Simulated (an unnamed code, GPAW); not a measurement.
# Energy-loss spectra of CdF2 (model structure) at finite momentum

What would EELS show for CdF2 (model structure) at finite q? The structure is a model built here, which may or may not match a known phase. The cell is first relaxed with the unnamed code.

Calculated with GPAW 26.7.0; DFT, PBE, plane-wave PAW (GPAW data sets), scalar-relativistic, RPA, finite momentum transfer.

**1. Set-up**

The cell holds 3 atoms: 1 Cd and 2 F. Cell: a = 2.954 Å, b = 2.954 Å, c = 28.265 Å, α = 90.0°, β = 90.0°, γ = 60.0°. All Cl replaced by F in a single layer of CdCl2. Vacuum lies along c. The height across the vacuum is the one that the program set for its solve, not the one typed.

**2. Relaxation**

Spectra hang on bond lengths, so the cell is first brought to its minimum.

This step: DFT, PBE, plane-wave PAW, default files, scalar-relativistic, relaxation (unnamed code).

File input.yaml:

```yaml
crystal:
  lattice:
    - [2.9538793087, -2.9e-09, 0.0]
    - [1.4769396569, 2.5581345196, 0.0]
    - [0.0, 0.0, 18.91]
  atoms:
    - { symbol: Cd, position: [0.6666666667, 0.6666666667, 0.5] }
    - { symbol: F, position: [0.0, 0.0, 0.55903418] }
    - { symbol: F, position: [0.3333333333, 0.3333333333, 0.44096582] }
  periodic: [true, true, false]
kpoints:
  mp_grid: { grid: [9, 9, 1] }
scf:
  occupations: { method: fermi_dirac, width: 0.05 }
hamiltonian:
  xc: pbe
output:
  forces: true
  stress: true
relax:
  f_tol: 0.02
  max_steps: 50
  cell: {}
```

Started as:

```sh
$ dft run input.yaml --threads 1 --pin off --max-ram 4096MiB --backend cpu --events-out ev --progress --plain --runs-dir out
```

Numbers of over 12 decimals in the logs are rounded to 6 here.

What it wrote:

```text
[...]
F+E_penalty+E_count = -9871.95638345 eV   max|allowed force component| = 5.581e-5 eV/Å   (the final SCF, on the basis selected at the relaxed cell)
  cell:  # Å, volume = 309.0464 Å³
    - [3.553198, -3.5151427519912177e-9, 0]
    - [1.776599, 3.077159, 0]
    - [0, 0, 28.265345]
  atoms:
    - { symbol: Cd, position: [0.666667, 0.666667, 0.334509] }
    - { symbol: F, position: [0, 2.6485985534564658e-18, 0.369685] }
    - { symbol: F, position: [0.333333, 0.333333, 0.299332] }
[key lines of the parts left out:]
SCF converged after 5 iterations
Free energy (F): -9871.956383 eV
Fermi energy:    -6.782397 eV
P = ½ c Tr σ = 0.0001 N/m
```

It took 45 s on 1 thread of Arm Neoverse V2, shared host; peak memory 0.46 GiB.

With the open boundary the program solves in a cell lengthened to 28.3 Å along the normal; volumes below are of that cell.

The steps of the relaxation:

```
step  energy less that of the first step (eV)  largest force component (eV/Å)  volume (Å³)
   1                                   0.0000                          3.7874       213.58
   2                                  -1.4066                          0.9998       234.90
   3                                  -1.7838                          0.2458       257.24
   4                                  -1.8368                          0.0342       273.75
   5                                  -1.8397                          0.0204       271.35
   6                                  -1.8397                          0.0073       271.44
  7*                                  -2.0728                          0.0163       271.44
   8                                  -2.1662                          0.0068       286.04
   9                                  -2.1905                          0.0168       306.26
  10                                  -2.1934                          0.0024       304.35
 11*                                  -2.2354                          0.0050       304.35
  12                                  -2.2357                          0.0084       307.51
  13                                  -2.2352                          0.0072       308.77
 14*                                  -2.2379                          0.0075       308.77
  15                                  -2.2378                          0.0001       309.05
 16*                                  -2.2379                          0.0001       309.05
```

Relaxation steps marked * repeat the geometry before them on a plane-wave basis chosen anew for their cell, so energy and pressure can jump there.

Forces are held to the 12 operations that the run works with; a distortion that breaks them can't arise in this run.

```
cell as run  before  after   change
      a (Å)   2.954  3.553  +20.3 %
      b (Å)   2.954  3.553  +20.3 %
```

The atoms that moved most (Å, along periodic axes as changes of fractional coordinates times the final cell, across vacuum about the mean position):

```
atom     dx     dy      dz  length
  F2  0.000  0.000  -0.122   0.122
  F3  0.000  0.000   0.122   0.122
```

The relaxed structure:

```
Cd F
1.0
     3.55320    0.00000    0.00000
     1.77660    3.07716    0.00000
     0.00000    0.00000   28.26535
Cd F
1 2
Direct
  0.66667 0.66667 0.33451
  0.00000 0.00000 0.36969
  0.33333 0.33333 0.29933
```

The relaxation ends with a largest force component of 5.6e-5 eV/Å.

**3. Ground state**

The self-consistent density comes first; it also tells whether there is a gap, which decides the occupations and the need for a Drude term.

This step: DFT, PBE, plane-wave PAW (GPAW data sets), scalar-relativistic, ground state (GPAW 26.7.0).

The cell differs from the one that the last finished run ended in (c 28.265 → 18.910 Å).

File gs.py:

```python
from ase import Atoms
from ase.dft.bandgap import bandgap
from gpaw import GPAW, PW, FermiDirac

atoms = Atoms(['Cd', 'F', 'F'],
              cell=[[3.553197547471, -0.000000003511, 0.000000000000],
                    [1.776598776776, 3.077159339019, 0.000000000000],
                    [0.000000000000, 0.000000000000, 18.910000000000]],
              scaled_positions=[[0.666666666667, 0.666666666667, 0.500000000000],
                                [1.000000000000, 0.000000000000, 0.552579603500],
                                [0.333333333333, 0.333333333333, 0.447420396500]],
              pbc=[True, True, False])
atoms.calc = GPAW(mode=PW(500), xc='PBE', kpts={'size': (7, 7, 1), 'gamma': True},
                  occupations=FermiDirac(0.05), maxiter=150, txt='gs.txt')
print('energy (eV)', atoms.get_potential_energy())
print('Fermi level (eV)', atoms.calc.get_fermi_level())
print('valence electrons', atoms.calc.get_number_of_electrons())
print('gap (eV)', bandgap(atoms.calc, output=None)[0])
print('direct gap (eV)', bandgap(atoms.calc, direct=True, output=None)[0])
atoms.calc.write('gs.gpw')
```

Started as:

```sh
$ OMP_NUM_THREADS=1 python gs.py
```

What it wrote:

```text
__  _  _
 | _ |_)|_||  |
 |__||  | ||/\| - 26.7.0

Versions:
  Python: 3.12.14
  ASE:    3.29.0
  Numpy:  2.5.5
  Scipy:  1.18.1
  Libxc:  7.0.0

Input parameters:
  mode=PW(ecut=500.0),
  kpts=MonkhorstPack(size=(7, 7, 1), gamma=True),
  maxiter=150,
  occupations=Occupations(name='fermi-dirac', width=0.05, fixmagmom=False),
  xc=XC(name='PBE')

Diagonalizing LCAO Hamiltonian
Converting LCAO to pw mode

[...]
|          6 |       -11.168 |     2.000 |
[...]
|         15 |         1.746 |     0.000 |
|         16 |         2.356 |     0.000 |

Gap: 3.824 eV
Transition (v -> c):
  (s=0, k=0, n=12, [0.00, 0.00, 0.00]) -> (s=0, k=0, n=13, [0.00, 0.00, 0.00])
No difference between direct/indirect transitions
vacuum-level: 1.999  # V

--- standard output ---
energy (eV) -10.590135
Fermi level (eV) -5.258116
valence electrons 26.0
gap (eV) 3.824448
direct gap (eV) 3.824448
[key lines of the parts left out:]
Converged in 9 steps
Free energy:     -10.590135
dipole moment: (-13.650323, -7.881017, -0.000027)  # |e|*Ang
```

Read-outs, printed or worked out from the files:

```
energy                 : -10.59 eV
Fermi energy           : -5.258 eV
gap on the k-mesh      : 3.824 eV
direct gap on the mesh : 3.824 eV
electrons              : 26
```

There is a gap, 3.82 eV on this mesh (points off the mesh can give less).

**4. Bands for the response**

The response needs many more empty bands than the density does.

This step: DFT, PBE, plane-wave PAW (GPAW data sets), scalar-relativistic, bands at fixed density (GPAW 26.7.0).

File nscf.py:

```python
from ase.dft.bandgap import bandgap
from gpaw import GPAW, FermiDirac

calc = GPAW('gs.gpw').fixed_density(kpts={'size': (24, 24, 1), 'gamma': True}, nbands=55, convergence={'bands': 49},
                                    occupations=FermiDirac(0.001), txt='nscf.txt')
print('gap (eV)', bandgap(calc, output=None)[0])
print('direct gap (eV)', bandgap(calc, direct=True, output=None)[0])
print('top band over the Fermi level (eV)', min(calc.get_eigenvalues(kpt=k)[48] for k in range(len(calc.get_ibz_k_points()))) - calc.get_fermi_level())
calc.write('full.gpw', mode='all')
```

Started as:

```sh
$ OMP_NUM_THREADS=1 python nscf.py
```

What it wrote:

```text
Diagonalizing LCAO Hamiltonian
Converting LCAO to pw mode
convergence criteria:
- Maximum integral of absolute [eigenst]ate change: 4e-08 eV^2 / valence electron
maximum number of iterations: 150

SCF iterations
|iter     |      energy | eigst |  dens |
|iter:   1||             | +3.53 |       |
|iter:   2||             | +2.13 |       |
|iter:   3||             | +1.13 |       |
[...]
|iter:  13||             | -6.53 |       |
|iter:  14||             | -7.05 |       |
|iter:  15||             | -7.59c|       |
SCF steps: 15
  __  _  _
 | _ |_)|_||  |
 |__||  | ||/\| - 26.7.0

Versions:
  Python: 3.12.14
  ASE:    3.29.0
  Numpy:  2.5.5
  Scipy:  1.18.1
  Libxc:  7.0.0

Input parameters:
  mode=PW(ecut=500.0),
  convergence={'bands': 49},
  gpts=array([20, 20, 98]),
  kpts=MonkhorstPack(size=(24, 24, 1), gamma=True),
  maxiter=150,
  nbands=55,
  occupations=Occupations(name='fermi-dirac', width=0.001, fixmagmom=False),
  parallel={},
  xc=XC(name='PBE')

--- standard output ---
gap (eV) 3.824448
direct gap (eV) 3.824448
top band over the Fermi level (eV) 21.959910
```

**5. Loss at finite momentum**

The inverse dielectric function at finite momentum is what electrons and inelastic X-rays measure.

This step: DFT, PBE, plane-wave PAW (GPAW data sets), scalar-relativistic, RPA, finite momentum transfer (GPAW 26.7.0).

File eels.py:

```python
import numpy as np
from gpaw.response.df import DielectricFunction

df = DielectricFunction('full.gpw', frequencies={'type': 'nonlinear', 'domega0': 0.03, 'omega2': 8},
                        ecut=50,
                        eta=0.2,
                        nbands=49,
                        truncation='2D',
                        txt='df.txt')
for i, q_c in enumerate([[0.0000000000, 0.0416666667, 0.0000000000], [0.0000000000, 0.0833333333, 0.0000000000], [0.0000000000, 0.2083333333, 0.0000000000], [0.0000000000, 0.3333333333, 0.0000000000], [0.0000000000, 0.5000000000, 0.0000000000]]):
    df.get_eels_spectrum(xc='RPA', q_c=np.array(q_c), filename=f'eels_{i}.csv')
```

Started as:

```sh
$ OMP_NUM_THREADS=1 python eels.py
```

What it wrote:

```text
Using integrator: PointIntegrator
NonLinearFrequencyDescriptor(from 0.000 to 46.201 eV, 455 points)
Nonperiodic BCs:  [False False  True]
Using integrator: PointIntegrator
NonLinearFrequencyDescriptor(from 0.000 to 46.201 eV, 455 points)
Nonperiodic BCs:  [False False  True]

Calculating chi0 body with:
    Ground state adapter containing:
    Number of spins: 1
    Number of kpoints: 576
    Number of irreducible kpoints: 61
    Number of completely occupied states: 13
    Number of partially occupied states: 13

    Linear response parametrization:
    q_c: [0.0, 0.0416666667, 0.0]
    Number of frequency points: 455
    Planewave cutoff: 50.0
    Number of bands: 49
    Number of planewaves: 155
    Broadening (eta): 0.2

Integrating chi0 body.

Symmetries of q_c:
    Direct symmetries (Uq -> q): 2
    Indirect symmetries (TUq -> q): 0
In total 2 allowed symmetries.

300 groups of equivalent kpoints. 47.916667% reduction.

Integral kind: spectral function
```

Read-outs, printed or worked out from the files:

- centre of weight of the strongest loss peak in the window: 9.595 eV

The loss function −Im 1/ε(q,E) has structure finer than the step of the table below, so its rows give means over 1 eV, whole bins alone (the curve runs from 0 to 21.9 eV). Peaks (eV: height): q = 0.09 Å⁻¹ 9.6: 0.548, 15.1: 0.387; q = 0.17 Å⁻¹ 9.7: 0.441, 15.2: 0.351; q = 0.43 Å⁻¹ 9.9: 0.225, 12.3: 0.178, 16.5: 0.247; q = 0.68 Å⁻¹ 10.7: 0.149, 17.1: 0.211; q = 1.02 Å⁻¹ 11.9: 0.106, 17.4: 0.168, 19.9: 0.148.

The momentum lies along (0.00, 1.00, 0.00); shown as far as the bands summed reach, 22 eV; for a sheet the height is as the program scales it. The loss function −Im 1/ε(q,E) by energy loss; means over each step:

```
energy loss (eV)  q = 0.09 Å⁻¹  q = 0.17 Å⁻¹  q = 0.43 Å⁻¹  q = 0.68 Å⁻¹  q = 1.02 Å⁻¹
               1       0.00139       0.00103        5.9e-4        4.0e-4        2.5e-4
               2       0.00323       0.00237       0.00133        8.9e-4        5.6e-4
               3       0.00683       0.00492       0.00270       0.00174       0.00104
               4        0.0249        0.0179        0.0110       0.00606       0.00316
               5         0.133        0.0825        0.0349        0.0232        0.0110
               6         0.226         0.158        0.0706        0.0352        0.0189
               7         0.211         0.154        0.0853        0.0553        0.0289
               8         0.231         0.172        0.0974        0.0691        0.0537
               9         0.320         0.222         0.120        0.0879        0.0531
              10         0.378         0.334         0.201         0.122        0.0731
              11         0.218         0.196         0.159         0.135        0.0892
              12         0.268         0.231         0.162         0.125        0.0979
              13         0.253         0.219         0.152         0.118        0.0854
              14         0.239         0.210         0.144         0.112        0.0893
              15         0.343         0.304         0.193         0.138         0.102
              16         0.297         0.303         0.243         0.173         0.126
              17         0.216         0.232         0.231         0.203         0.154
              18         0.187         0.197         0.195         0.177         0.147
              19         0.178         0.182         0.174         0.156         0.128
              20         0.176         0.183         0.179         0.163         0.144
              21         0.171         0.178         0.170         0.152         0.129
```

**6. Outcome**

```json
{"centre of weight of the strongest loss peak in the window (loss at finite momentum, q = 0.09 per Å)": "9.59 eV"}
```

**Reading.** At q = 0.09 Å⁻¹ the loss function has distinct maxima near 9.6 eV, 12.1 eV, 13.2 eV and 15.1 eV. Heights and fine structure depend on the k-mesh and the broadening typed. The window ends at 22 eV, and stronger loss can lie above it. Excitons are missing, and the PBE gap sets the onset of loss too low as a rule.

[Machine, clock and banner lines and Python warnings are left out of the logs.]

[Logs are printed without paths, hosts, clocks, repeated set-up lines and the standing remarks that a program may print on its own settings, such as how far it seeks lower states.]

[Hosts, paths, dates, database ids (printed as entryN), source tags and the programs' standing remarks are cut or masked in the printed files.]
